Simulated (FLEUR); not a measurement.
# E(M) of CrSe2, part 2 of 2

How stiff is the moment of CrSe2, and are there other minima?

FLEUR MaX-R8.1; LDA (VWN); all-electron FLAPW, Dirac cores, scalar-relativistic bands.

So far, magnetization (μB): step 2 (unconstrained state) 2.16.

## (4) Moment fixed at 1.944 μB

Two Fermi energies hold the total moment; the run starts from the free run's density.

inp.xml

```
<?xml version="1.0" encoding="UTF-8" standalone="no"?>
<fleurInput fleurInputVersion="0.39">
   <comment>
      CrSe2
   </comment>
   <calculationSetup>
      <cutoffs Kmax="3.6" Gmax="10.8" GmaxXC="10.8" numbands="0"/>
      <scfLoop itmax="90" minDistance="0.00002" maxIterBroyd="15" imix="Anderson" alpha="0.05" precondParam="0.0" spinf="2.0" sdNocoIR="T"/>
      <coreElectrons ctail="T" frcor="F" kcrel="0" coretail_lmax="0"/>
      <xcFunctional name="vwn" relativisticCorrections="F"/>
      <magnetism jspins="2" fixed_moment="1.944"/>
      <soc l_soc="F" theta="0.0" phi="0.0" spav="F"/>
      <expertModes spex="0" secvar="F"/>
      <geometryOptimization l_f="F" forcealpha="1.0" forcemix="BFGS" epsdisp="0.00001" epsforce="0.00001"/>
      <ldaU l_linMix="F" mixParam="0.05" spinf="1.0"/>
   </calculationSetup>
   <cell>
      <bzIntegration valenceElectrons="46.0" mode="hist" fermiSmearingEnergy="0.00110248">
         <kPointListSelection listName="default-1"/>
         <xi:include xmlns:xi="http://www.w3.org/2001/XInclude" href="kpts.xml"> </xi:include>
      </bzIntegration>
      <xi:include xmlns:xi="http://www.w3.org/2001/XInclude" href="sym.xml"> </xi:include>
      <bulkLattice scale="1.0">
         <bravaisMatrix>
            <row-1>    6.6670781183330181     0.0000000000188973     0.0000000000000000</row-1>
            <row-2>   -3.3335390591665091     5.7738590194852479     0.0000000000000000</row-2>
            <row-3>    0.0000000000000000     0.0000000000000000    10.9094396806507401</row-3>
         </bravaisMatrix>
      </bulkLattice>
   </cell>
   <atomSpecies>
      <species name="Chromium (3.000" element="Cr" atomicNumber="24">
         <mtSphere radius="2.29" gridPoints="757" logIncrement="0.016"/>
         <atomicCutoffs lmax="8" lnonsphr="6"/>
         <electronConfig flipSpins="F">
            <coreConfig>(1s1/2) (2s1/2) (2p1/2) (2p3/2)</coreConfig>
            <valenceConfig>(3s1/2) (3p1/2) (3p3/2) (4s1/2) (3d3/2) (3d5/2)</valenceConfig>
            <stateOccupation state="(4s1/2)" spinUp="0.5" spinDown="0.5"/>
            <stateOccupation state="(3d3/2)" spinUp="1.0" spinDown="1.0"/>
            <stateOccupation state="(3d5/2)" spinUp="3.0" spinDown="0.0"/>
         </electronConfig>
         <energyParameters s="4" p="4" d="3" f="4"/>
         <lo type="SCLO" l="0" n="3" eDeriv="0"/>
         <lo type="SCLO" l="1" n="3" eDeriv="0"/>
      </species>
      <species name="Selenium (Se)" element="Se" atomicNumber="34">
         <mtSphere radius="2.29" gridPoints="757" logIncrement="0.016"/>
         <atomicCutoffs lmax="8" lnonsphr="6"/>
         <electronConfig flipSpins="F">
            <coreConfig>(1s1/2) (2s1/2) (2p1/2) (2p3/2) (3s1/2) (3p1/2) (3p3/2)</coreConfig>
            <valenceConfig>(4s1/2) (3d3/2) (3d5/2) (4p1/2) (4p3/2)</valenceConfig>
            <stateOccupation state="(4p1/2)" spinUp="0.666667" spinDown="0.666667"/>
            <stateOccupation state="(4p3/2)" spinUp="1.333333" spinDown="1.333333"/>
         </electronConfig>
         <energyParameters s="4" p="4" d="3" f="4"/>
      </species>
   </atomSpecies>
   <atomGroups>
      <atomGroup species="Chromium (3.000">
         <relPos label="                   1">.0000000000 .0000000000 .0000000000</relPos>
         <force calculate="T" relaxXYZ="TTT"/>
      </atomGroup>
      <atomGroup species="Selenium (Se)">
         <relPos label="                   2">-1.000/3.000 1.000/3.000 -.2471489900</relPos>
         <relPos label="                   3">1.000/3.000 -1.000/3.000 .2471489900</relPos>
         <force calculate="T" relaxXYZ="TTT"/>
      </atomGroup>
   </atomGroups>
   <output dos="F" band="F" slice="F">
      <bandDOS minEnergy="-.5*Htr" maxEnergy="0.5*Htr" sigma="0.015" storeEVData="T"/>
      <plotting iplot="0" polar="F">
         <plot TwoD="T" vec1="  1.0  0.0  0.0" vec2="  0.0  1.0  0.0" vec3="  0.0  0.0  1.0" zero="  0.0  0.0  0.0" file="plot"/>
      </plotting>
      <moessbauerParams electricFieldGradient="F" isomerShift="F" coreHyperfine="F" valenceHyperfine="F"/>
   </output>
</fleurInput>
```

On the command line:

```sh
$ OMP_NUM_THREADS=1 mpirun -n 2 fleur_MPI > fleur.log
```

Log:

```text
[banner, memory and clock lines left out]
Welcome to FLEUR        (www.flapw.de)
      MaX-Release 8.1          (www.max-centre.eu)

 ========== k-point set info ==========
 Selected k-point list: default-1
 k-point list type: mesh
 0 x 0 x 0
 Number of k points: 36

 [... set-up left out ...]
 Iteration:     1   Distance:       1.36238616 me/bohr^3
 Iteration:     2   Distance:       1.22424505 me/bohr^3
 Iteration:     3   Distance:       0.95853590 me/bohr^3
 Iteration:     4   Distance:       0.09000380 me/bohr^3
 Iteration:     5   Distance:       0.12054502 me/bohr^3
 Iteration:     6   Distance:       0.04790928 me/bohr^3
 Iteration:     7   Distance:       0.02450372 me/bohr^3
 Iteration:     8   Distance:       0.01174858 me/bohr^3
 Iteration:     9   Distance:       0.00296189 me/bohr^3
 Iteration:    10   Distance:       0.00194174 me/bohr^3
 Iteration:    11   Distance:       0.00112071 me/bohr^3
 Iteration:    12   Distance:       0.00018378 me/bohr^3
 Iteration:    13   Distance:       0.00020190 me/bohr^3
 Iteration:    14   Distance:       0.00002437 me/bohr^3
 Iteration:    15   Distance:       0.00000587 me/bohr^3

 ********************************************************************
 Run finished successfully
 Stop message:
   all done
 ********************************************************************

--- out.xml (last complete iteration) ---
<iteration numberForCurrentRun="   15" overallNumber="   38">
         [... left out ...]
         <bandgap value="0.0057113614" units="eV"/>
         <sumValenceSingleParticleEnergies value="-21.4886637666" units="Htr"/>
         <bandgap value="0.0001087752" units="eV"/>
         <sumValenceSingleParticleEnergies value="-42.9591244213" units="Htr"/>
         <FermiEnergy value="0.2390993595" units="Htr"/>
         <FixedTotalMoment fermiEnergyUp="0.2090079619" fermiEnergyDown="0.2390993595" units="Htr"/>
         [... left out ...]
         <magneticMomentsInMTSpheres units="muBohr">
            <globalMagMoment atomType="1" vec="0.00000   0.00000   2.36300"/>
            <globalMagMoment atomType="2" vec="0.00000   0.00000  -0.22778"/>
         </magneticMomentsInMTSpheres>
         [... left out ...]
         <totalEnergy value="    -5903.0884117682" units="Htr">
            <sumOfEigenvalues value="    -3420.0721070327">
               <coreElectrons value="-3377.1129826114"/>
               <valenceElectrons value="-42.9591244213"/>
            </sumOfEigenvalues>
         [... left out ...]
            <freeEnergy value="-5903.0886408237"/>
            <extrapolationTo0K value="-5903.0885262960"/>
         </totalEnergy>
         <densityConvergence units="me/bohr^3">
            <chargeDensity spin="1" distance="0.0000052728"/>
            <chargeDensity spin="2" distance="0.0000023463"/>
            <overallChargeDensity distance="0.0000058680"/>
            <spinDensity distance="0.0000056729"/>
         </densityConvergence>
      </iteration>
```

Run time: 26 s. Hardware: 2 MPI ranks of Arm Neoverse V1, shared host; peak memory 0.12 GiB.

Numbers from this step:

```yaml
magnetization: 1.944 μB
```

Its energy lies +50.6 meV a cell from the free run's.

## (5) Moment fixed at 2.43 μB

Changes to inp.xml since step 4:

```diff
@@ -10,3 +10,3 @@
       <xcFunctional name="vwn" relativisticCorrections="F"/>
-      <magnetism jspins="2" fixed_moment="1.944"/>
+      <magnetism jspins="2" fixed_moment="2.43"/>
       <soc l_soc="F" theta="0.0" phi="0.0" spav="F"/>
```

Log:

```text
[banner, memory and clock lines left out]
Welcome to FLEUR        (www.flapw.de)
      MaX-Release 8.1          (www.max-centre.eu)

 ========== k-point set info ==========
 Selected k-point list: default-1
 k-point list type: mesh
 0 x 0 x 0
 Number of k points: 36

 [... set-up left out ...]
 Iteration:     1   Distance:       1.55059491 me/bohr^3
 Iteration:     2   Distance:       1.38287103 me/bohr^3
 Iteration:     3   Distance:       1.06987647 me/bohr^3
 Iteration:     4   Distance:       0.07507668 me/bohr^3
 Iteration:     5   Distance:       0.06146028 me/bohr^3
[...]
<sumOfEigenvalues value="    -3419.9997554476">
               <coreElectrons value="-3377.0751314024"/>
               <valenceElectrons value="-42.9246240451"/>
            </sumOfEigenvalues>
         [... left out ...]
            <freeEnergy value="-5903.0894058796"/>
            <extrapolationTo0K value="-5903.0892514696"/>
         </totalEnergy>
         <densityConvergence units="me/bohr^3">
            <chargeDensity spin="1" distance="0.0000022901"/>
            <chargeDensity spin="2" distance="0.0000022150"/>
            <overallChargeDensity distance="0.0000023089"/>
            <spinDensity distance="0.0000038692"/>
         </densityConvergence>
      </iteration>
```

Wall time 26 s (2 MPI ranks); peak memory 0.12 GiB; 52 s of CPU time.

Numbers from this step:

```
magnetization : 2.43 μB
```

Its energy lies +29.8 meV a cell from the free run's.

## (6) Moment fixed at 1.458 μB

Changes to inp.xml since step 5:

```diff
@@ -10,3 +10,3 @@
       <xcFunctional name="vwn" relativisticCorrections="F"/>
-      <magnetism jspins="2" fixed_moment="2.43"/>
+      <magnetism jspins="2" fixed_moment="1.458"/>
       <soc l_soc="F" theta="0.0" phi="0.0" spav="F"/>
```

Log:

```text
[banner, memory and clock lines left out]
Welcome to FLEUR        (www.flapw.de)
      MaX-Release 8.1          (www.max-centre.eu)

 ========== k-point set info ==========
 Selected k-point list: default-1
 k-point list type: mesh
 0 x 0 x 0
 Number of k points: 36

 [... set-up left out ...]
 Iteration:     1   Distance:       6.03271392 me/bohr^3
 Iteration:     2   Distance:       5.71775774 me/bohr^3
 Iteration:     3   Distance:       2.51732394 me/bohr^3
 Iteration:     4   Distance:       0.78148069 me/bohr^3
 Iteration:     5   Distance:       0.82513641 me/bohr^3
[...]
<sumOfEigenvalues value="    -3420.2104059831">
               <coreElectrons value="-3377.2144162324"/>
               <valenceElectrons value="-42.9959897507"/>
            </sumOfEigenvalues>
         [... left out ...]
            <freeEnergy value="-5903.0809175845"/>
            <extrapolationTo0K value="-5903.0807049221"/>
         </totalEnergy>
         <densityConvergence units="me/bohr^3">
            <chargeDensity spin="1" distance="0.0000058240"/>
            <chargeDensity spin="2" distance="0.0000069400"/>
            <overallChargeDensity distance="0.0000091038"/>
            <spinDensity distance="0.0000090159"/>
         </densityConvergence>
      </iteration>
```

Run time: 34 s. Hardware: 2 MPI ranks; peak memory 0.13 GiB.

Numbers from this step:

| Quantity | Value |
| --- | --- |
| magnetization | 1.458 μB |

Its energy lies +260.8 meV a cell from the free run's.

## (7) E(M)

The other moments were run in the same way.

Table of energy over the lowest by total spin moment:

| total spin moment (μB a cell) | energy over the lowest (meV a cell) |
| --- | --- |
| 0.00 | 609 |
| 0.49 | 562 |
| 0.97 | 442 |
| 1.46 | 261 |
| 1.94 | 50.6 |
| 2.16 | 0 |
| 2.43 | 29.8 |
| 2.92 | 197 |

The moment, largest sphere moment by total spin moment:

```csv
total spin moment (μB a cell),"moment, largest sphere moment (μB)"
0.00,0
0.49,0.686
0.97,1.32
1.46,1.87
1.94,2.36
2.16,2.46
2.43,2.56
2.92,2.70
```

## (8) Results

| Item | Value |
| --- | --- |
| moment of the free run | 2.16 μB a cell |
| moment of the lowest point | 2.16 μB a cell |
| energy of the spinless run | 609 meV a cell over the lowest |

What this shows: The lowest point lies 609 meV a cell under the spinless run, in free energy at a smearing of 0.03 eV. The point at zero is the spinless run. Opposed orders, which also have no total moment, were not run.

[Logs and program files are shortened in this print: banners, set-up blocks, solver, clock and traceback lines can be left out without a mark of their own.]

[Logs are printed without paths, hosts, clocks, repeated set-up lines and the standing remarks that a program may print on its own settings, such as how far it seeks lower states.]

[Hosts, paths, dates, database ids (printed as entryN), source tags and the programs' standing remarks are cut or masked in the printed files.]

[Where a cell is said to come from a database of computed structures, the database is the Materials Project.]
